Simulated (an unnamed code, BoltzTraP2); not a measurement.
## Band extrema and thermoelectric coefficients of GaAs

Aim: where do the bands of GaAs have their extrema, how heavy are electrons and holes, and what Seebeck coefficient follows?

Calculated with the unnamed code; DFT LDA, scalar-relativistic, plane waves, PAW.

Most raw output is cut from this account.

## (1) Starting point

It takes space group P6_3mc (No. 186, hexagonal). The conventional cell has a = 3.994 Å, b = 3.994 Å, c = 6.586 Å, α = 90.00°, β = 90.00°, γ = 120.00°. Nearest to Ga lie 4 As at 2.45 to 2.46 Å. As has 4 Ga at 2.45 to 2.46 Å nearest. Farther neighbours are not listed.

Structure file:

```cif
data_structure
_symmetry_space_group_name_H-M 'P6_3mc'
_symmetry_Int_Tables_number 186
_cell_length_a 3.9936
_cell_length_b 3.9936
_cell_length_c 6.5861
_cell_angle_alpha 90.000
_cell_angle_beta 90.000
_cell_angle_gamma 120.000
_cell_volume 90.97
loop_
_atom_site_label
_atom_site_type_symbol
_atom_site_symmetry_multiplicity
_atom_site_Wyckoff_symbol
_atom_site_fract_x
_atom_site_fract_y
_atom_site_fract_z
_atom_site_occupancy
Ga1 Ga 2 b 0.33333 0.66667 0.99998 1
As1 As 2 b 0.33333 0.66667 0.37402 1
```

## (2) A first look on a coarse mesh

A cheap first run: it tells metal from semiconductor and sets the mesh and the occupations of what follows.

input.yaml

```yaml
crystal:
  lattice:
    - [3.99359, 0.0, 0.0]
    - [-1.996795, 3.458551, 0.0]
    - [0.0, 0.0, 6.586109]
  atoms:
    - { symbol: Ga, position: [0.333333, 0.666667, 0.999984] }
    - { symbol: Ga, position: [0.666667, 0.333333, 0.499984] }
    - { symbol: As, position: [0.333333, 0.666667, 0.374016] }
    - { symbol: As, position: [0.666667, 0.333333, 0.874016] }
kpoints:
  mp_grid: { grid: [6, 6, 4] }
hamiltonian:
  xc: lda
scf:
  occupations: { method: gaussian, width: 0.1 }
output:
  forces: true
  stress: true
  eigenvalues: true
```

Run with:

```
> dft run input.yaml --threads 2 --pin off --max-ram 5120MiB --backend cpu --events-out ev --progress --plain --runs-dir out
```

The job ended after 2.2 s (2 threads of Intel Xeon Platinum 8259CL at 2.50GHz (Skylake/Cascade Lake), shared host; peak memory 0.4 GiB).

This step gave:

```yaml
free_energy: -16962.4986 eV
energy_at_zero_smearing: -16962.4985 eV
pressure: -2.361 GPa
energy_per_atom: -4240.6246 eV
volume_per_atom: 22.74 Å³
vbm_k: 0, 0, 0
cbm_k: 0, 0, 0
gap_on_the_ground_state_mesh: 0.2390 eV
direct_gap_on_the_ground_state_mesh: 0.2390 eV
```

The cell starts stretched (-2.4 GPa), and the mesh shows a gap of 0.24 eV.

## (3) Relaxing the structure

Gaps and masses hang on the geometry, which is therefore relaxed at this level first.

input.yaml, the sections that differ from step 2:

```yaml
kpoints:
  mp_grid: { grid: [12, 12, 6] }
scf:
  occupations: { method: gaussian, width: 0.01 }
relax:
  adjacent_minimum: "off"
  f_tol: 0.005
  max_steps: 80
  cell: { stress_tol: 0.05 }
# crystal, hamiltonian, output: as in step 2
```

Elapsed: 32 s, on 2 threads; peak memory 0.53 GiB.

The steps of the relaxation:

| step | energy less that of the first step (eV) | largest force component (eV/Å) | pressure (GPa) | volume (Å³) |
| --- | --- | --- | --- | --- |
| 1 | 0.0000 | 0.0025 | -2.35 | 90.97 |
| 2 | -0.0233 | 0.0008 | -0.36 | 88.33 |
| 3 | -0.0238 | 0.0013 | 0.02 | 87.87 |
| 4* | -0.0233 | 0.0013 | 0.02 | 87.87 |

Relaxation steps marked * repeat the geometry before them on a plane-wave basis chosen anew for their cell, so energy and pressure can jump there.

The run keeps the 12 symmetry operations that it works with, so distortions that break them were not tested.

| conventional cell, symmetrised | before | after | change |
| --- | --- | --- | --- |
| a (Å) | 3.994 | 3.947 | -1.2 % |
| b (Å) | 3.994 | 3.947 | -1.2 % |
| c (Å) | 6.586 | 6.512 | -1.1 % |
| volume (Å³/atom) | 22.74 | 21.97 | -3.4 % |

The relaxed structure:

```cif
data_structure
_symmetry_space_group_name_H-M 'P 1'
_symmetry_Int_Tables_number 1
_cell_length_a 3.9472
_cell_length_b 3.9472
_cell_length_c 6.5121
_cell_angle_alpha 90.000
_cell_angle_beta 90.000
_cell_angle_gamma 120.000
_cell_volume 87.87
loop_
_atom_site_label
_atom_site_type_symbol
_atom_site_fract_x
_atom_site_fract_y
_atom_site_fract_z
_atom_site_occupancy
Ga1 Ga 0.33333 0.66667 0.00010 1
Ga2 Ga 0.66667 0.33333 0.50010 1
As3 As 0.33333 0.66667 0.37390 1
As4 As 0.66667 0.33333 0.87390 1
```

This step gave:

```
free energy                         : -16962.5497 eV
pressure                            : 0.02226 GPa
energy per atom                     : -4240.6374 eV
volume per atom                     : 21.97 Å³
gap on the ground-state mesh        : 0.4966 eV
direct gap on the ground-state mesh : 0.4966 eV
```

The relaxation ends with a largest force component of 0.0013 eV/Å and a pressure of 0.02 GPa.

## (4) Tight relaxation

The runs that follow take small differences, which need a base closer to rest than an ordinary relaxation gives.

input.yaml

```yaml
crystal:
  lattice:
    - [3.9471632949, 0.0, 0.0]
    - [-1.9735816474, 3.4183436862, 0.0]
    - [0.0, 0.0, 6.5121343568]
  atoms:
    - { symbol: Ga, position: [0.3333333333, 0.6666666667, 1.0000989089] }
    - { symbol: Ga, position: [0.6666666667, 0.3333333333, 0.5000989089] }
    - { symbol: As, position: [0.3333333333, 0.6666666667, 0.3739010911] }
    - { symbol: As, position: [0.6666666667, 0.3333333333, 0.8739010911] }
kpoints:
  mp_grid: { grid: [12, 12, 6] }
hamiltonian:
  xc: lda
scf:
  occupations: { method: fixed }
output:
  forces: true
  stress: true
  eigenvalues: true
relax:
  adjacent_minimum: "off"
  f_tol: 0.001
  max_steps: 60
  cell: { stress_tol: 0.01 }
```

Run time: 32 s. Hardware: 2 threads; peak memory 0.49 GiB; 63 s of CPU time.

Little changed from the start: no atom moved by 0.005 Å and no cell edge by 0.1 %.

Numbers from this step:

```yaml
free_energy: -16962.5498 eV
pressure: 1.86e-4 GPa
gap_on_the_ground_state_mesh: 0.4955 eV
direct_gap_on_the_ground_state_mesh: 0.4955 eV
```

## (5) Band mesh and path

A mesh of 18×18×10 points at fixed density shows where the extrema lie and feeds the interpolation.

input.yaml

```yaml
crystal:
  lattice:
    - [3.9478414294, 0.0, 0.0]
    - [-1.9739207147, 3.418930968, 0.0]
    - [0.0, 0.0, 6.5118808984]
  atoms:
    - { symbol: Ga, position: [0.3333333333, 0.6666666667, 1.0000728655] }
    - { symbol: Ga, position: [0.6666666667, 0.3333333333, 0.5000728655] }
    - { symbol: As, position: [0.3333333333, 0.6666666667, 0.3739271345] }
    - { symbol: As, position: [0.6666666667, 0.3333333333, 0.8739271345] }
kpoints:
  mp_grid: { grid: [12, 12, 6] }
  band_path:
    path:
      - [[0.0, 0.0, 0.0], [0.5, 0.0, 0.0], [0.33333333, 0.33333333, 0.0], [0.0, 0.0, 0.0], [0.0, 0.0, 0.5], [0.5, 0.0, 0.5], [0.33333333, 0.33333333, 0.5], [0.0, 0.0, 0.5]]
      - [[0.5, 0.0, 0.5], [0.5, 0.0, 0.0]]
      - [[0.33333333, 0.33333333, 0.5], [0.33333333, 0.33333333, 0.0]]
    npoints: 8
hamiltonian:
  xc: lda
scf:
  occupations: { method: gaussian, width: 0.01 }
  n_extra_bands: 10
output:
  eigenvalues: true
  boltztrap: { nscf_kmesh: [18, 18, 10] }
checkpoint:
  read: start.run
  write: ck
  compress: false
  write_wavefunctions: false
  write_every: 100000
```

Wall time 26 s (2 threads); peak memory 0.65 GiB.

The electronic bands at the labelled points (eV, zero at the Fermi level of the run; v1 is the highest filled band, c1 the lowest empty one):

| point | v4 | v3 | v2 | v1 | c1 | c2 | c3 | c4 |
| --- | --- | --- | --- | --- | --- | --- | --- | --- |
| Γ | -1.55 | -0.45 | -0.25 | -0.25 | 0.25 | 0.39 | 3.18 | 3.18 |
| halfway | -3.85 | -2.48 | -1.37 | -0.96 | 1.38 | 2.08 | 3.79 | 4.15 |
| M | -4.57 | -3.10 | -2.82 | -1.53 | 0.93 | 2.02 | 3.45 | 4.27 |
| halfway | -4.59 | -3.80 | -2.94 | -2.54 | 2.37 | 2.65 | 3.41 | 5.07 |
| K | -5.02 | -3.48 | -3.48 | -3.22 | 1.77 | 4.55 | 4.55 | 6.08 |
| halfway | -4.35 | -3.21 | -1.62 | -1.53 | 2.59 | 2.68 | 3.30 | 3.73 |
| Γ | -1.55 | -0.45 | -0.25 | -0.25 | 0.25 | 0.39 | 3.18 | 3.18 |
| halfway | -1.40 | -1.40 | -0.50 | -0.50 | 0.59 | 1.53 | 3.42 | 3.42 |
| A | -0.99 | -0.99 | -0.99 | -0.99 | 1.15 | 1.15 | 4.03 | 4.03 |
| halfway | -2.82 | -2.82 | -1.85 | -1.85 | 1.75 | 1.75 | 3.85 | 3.85 |
| L | -2.57 | -2.57 | -2.44 | -2.44 | 0.93 | 0.93 | 2.57 | 2.57 |
| halfway | -3.63 | -3.63 | -2.22 | -2.22 | 1.57 | 1.57 | 3.64 | 3.64 |
| H | -4.30 | -4.30 | -2.08 | -2.08 | 1.74 | 1.74 | 4.37 | 4.37 |
| halfway | -2.74 | -2.74 | -2.53 | -2.53 | 2.57 | 2.57 | 3.70 | 3.70 |
| A | -0.99 | -0.99 | -0.99 | -0.99 | 1.15 | 1.15 | 4.03 | 4.03 |
| jump to L | -2.57 | -2.57 | -2.44 | -2.44 | 0.93 | 0.93 | 2.57 | 2.57 |
| halfway | -3.89 | -2.92 | -2.32 | -1.84 | 0.99 | 1.08 | 3.35 | 3.86 |
| M | -4.57 | -3.10 | -2.82 | -1.53 | 0.93 | 2.02 | 3.45 | 4.27 |
| jump to H | -4.30 | -4.30 | -2.08 | -2.08 | 1.74 | 1.74 | 4.37 | 4.37 |
| halfway | -4.83 | -3.61 | -2.84 | -2.84 | 2.54 | 2.98 | 2.98 | 5.92 |
| K | -5.02 | -3.48 | -3.48 | -3.22 | 1.77 | 4.55 | 4.55 | 6.08 |

The path shows a direct gap of 0.50 eV (valence top at Γ, conduction bottom at Γ).

## (6) Search between mesh points

An extremum need not lie on a mesh point. Small steps around each candidate give slope and curvature, and a Newton step moves towards the true extremum.

input.yaml, the sections that differ from step 5:

```yaml
kpoints:
  mp_grid: { grid: [12, 12, 6] }
output:
  eigenvalues: true
  eigenstates:
    kpoints:
      - [0.0, -0.5, 0.4]
      - [0.030312605, -0.515156302, 0.4]
      - [0.0, -0.473748514, 0.4]
      - [0.0, -0.5, 0.45]
      - [0.021434248, -0.492154521, 0.4]
      - [0.021434248, -0.529279728, 0.4]
      - [0.021434248, -0.510717124, 0.435355339]
      - [0.021434248, -0.510717124, 0.364644661]
      - [0.0, -0.481437396, 0.435355339]
      - [0.0, -0.481437396, 0.364644661]
      - [-0.030312605, -0.484843698, 0.4]
      - [0.0, -0.526251486, 0.4]
      - [0.0, -0.5, 0.35]
      - [-0.021434248, -0.507845479, 0.4]
      - [-0.021434248, -0.470720272, 0.4]
      - [-0.021434248, -0.489282876, 0.364644661]
      - [-0.021434248, -0.489282876, 0.435355339]
      - [0.0, -0.518562604, 0.364644661]
      - [0.0, -0.518562604, 0.435355339]
# crystal, hamiltonian, scf, checkpoint: as in step 5
```

Elapsed: 8.5 s, on 2 threads; peak memory 0.51 GiB.

## (7) Locating the extrema

input.yaml, the sections that differ from step 6:

```yaml
output:
  eigenvalues: true
  eigenstates:
    kpoints:
      - [0.0, -0.5, 0.375478905]
      - [0.010104202, -0.505052101, 0.375478905]
      - [0.0, -0.491249505, 0.375478905]
      - [0.0, -0.5, 0.392145571]
      - [0.007144749, -0.49738484, 0.375478905]
      - [0.007144749, -0.509759909, 0.375478905]
      - [0.007144749, -0.503572375, 0.387264018]
      - [0.007144749, -0.503572375, 0.363693792]
      - [0.0, -0.493812465, 0.387264018]
      - [0.0, -0.493812465, 0.363693792]
      - [-0.010104202, -0.494947899, 0.375478905]
      - [0.0, -0.508750495, 0.375478905]
      - [0.0, -0.5, 0.358812238]
      - [-0.007144749, -0.50261516, 0.375478905]
      - [-0.007144749, -0.490240091, 0.375478905]
      - [-0.007144749, -0.496427625, 0.363693792]
      - [-0.007144749, -0.496427625, 0.387264018]
      - [0.0, -0.506187535, 0.363693792]
      - [0.0, -0.506187535, 0.387264018]
# crystal, kpoints, hamiltonian, scf, checkpoint: as in step 6
```

Elapsed: 8.8 s, on 2 threads; peak memory 0.51 GiB.

## (8) Curvature at the band edges

The curvature is taken from levels at small steps around each extremum, in 13 directions and at two step lengths.

input.yaml, the sections that differ from step 7:

```yaml
output:
  eigenvalues: true
  eigenstates:
    kpoints:
      - [0.0, 0.0, 0.0]
      - [0.005026548, -0.002513274, 0.0]
      - [0.0, 0.004353118, 0.0]
      - [0.0, 0.0, 0.008291184]
      - [0.003554306, 0.001300966, 0.0]
      - [0.003554306, -0.004855272, 0.0]
      - [0.003554306, -0.001777153, 0.005862753]
      - [0.003554306, -0.001777153, -0.005862753]
      [... 204 more points cut here ...]
# crystal, kpoints, hamiltonian, scf, checkpoint: as in step 7
```

The job ended after 25 s (2 threads; peak memory 0.64 GiB).

This step gave:

```
gap                             : 0.4955 eV
least direct gap at the extrema : 0.4955 eV
```

Principal masses from central differences at 0.008 and 0.03 1/Å; none where several bands meet, where no mass tensor could be fitted or where the gap at the point is too small for a parabola. Band extrema:

| band | point | k1 | k2 | k3 | valleys in the zone | degeneracy | E - E_VBM (eV) | direct gap there (eV) | m1 (m_e) | m2 (m_e) | m3 (m_e) | DOS mass of one valley (m_e) | conductivity mass (m_e) | non-parabolicity (1/eV) |
| --- | --- | --- | --- | --- | --- | --- | --- | --- | --- | --- | --- | --- | --- | --- |
| conduction | Γ | 0 | 0 | 0 | 1 | 1 | 0.4955 | 0.4955 | 0.0323 | 0.0323 | 0.0324 | 0.0324 | 0.0324 | 1.8 |
| conduction | (0,-0.5,0.38) | 0 | -0.5 | 0.376 | 6 | 1 | 0.9308 | 2.825 | 0.172 | 0.188 | 5.02 | 0.545 | 0.264 | - |
| conduction | M | 0 | -0.5 | 0 | 3 | 1 | 1.179 | 2.459 | 0.119 | 1.29 | 1.45 | 0.606 | 0.305 | - |
| valence | Γ | 0 | 0 | 0 | 1 | 2 | 0 | 0.4955 | - | - | - | - | - | - |

Cartesian directions of the cell. Directional masses, by row:

| band | point | branch from the edge | offset from the edge (eV) | m along 100 (m_e) | m along 010 (m_e) | m along 001 (m_e) | m along 110 (m_e) | m along 101 (m_e) | m along 011 (m_e) | m along 111 (m_e) |
| --- | --- | --- | --- | --- | --- | --- | --- | --- | --- | --- |
| conduction | Γ | 1 | 0 | 0.0323 | 0.0323 | 0.0324 | 0.0323 | 0.0324 | 0.0324 | 0.0324 |
| conduction | (0,-0.5,0.38) | 1 | 0 | 0.188 | 4.91 | 0.172 | 0.362 | 0.179 | 0.332 | 0.264 |
| conduction | M | 1 | 0 | 0.119 | 1.44 | 1.28 | 0.22 | 0.218 | 1.36 | 0.305 |
| valence | Γ | 1 | 0 | 0.826 | 0.838 | 0.792 | 0.832 | 0.81 | 0.813 | 0.818 |
| valence | Γ | 2 | 0 | 0.0311 | 0.0311 | 0.792 | 0.0311 | 0.0607 | 0.0607 | 0.0462 |

The refined gap is 0.495 eV, within a few meV of the value on the ground-state mesh.

(Part 1 of 2 ends here.)

[Launcher and loader lines and one remark on files are left out of these logs.]

[Logs are printed without paths, hosts, clocks, repeated set-up lines and the standing remarks that a program may print on its own settings, such as how far it seeks lower states.]

[Hosts, paths, dates, database ids (printed as entryN), source tags and the programs' standing remarks are cut or masked in the printed files.]
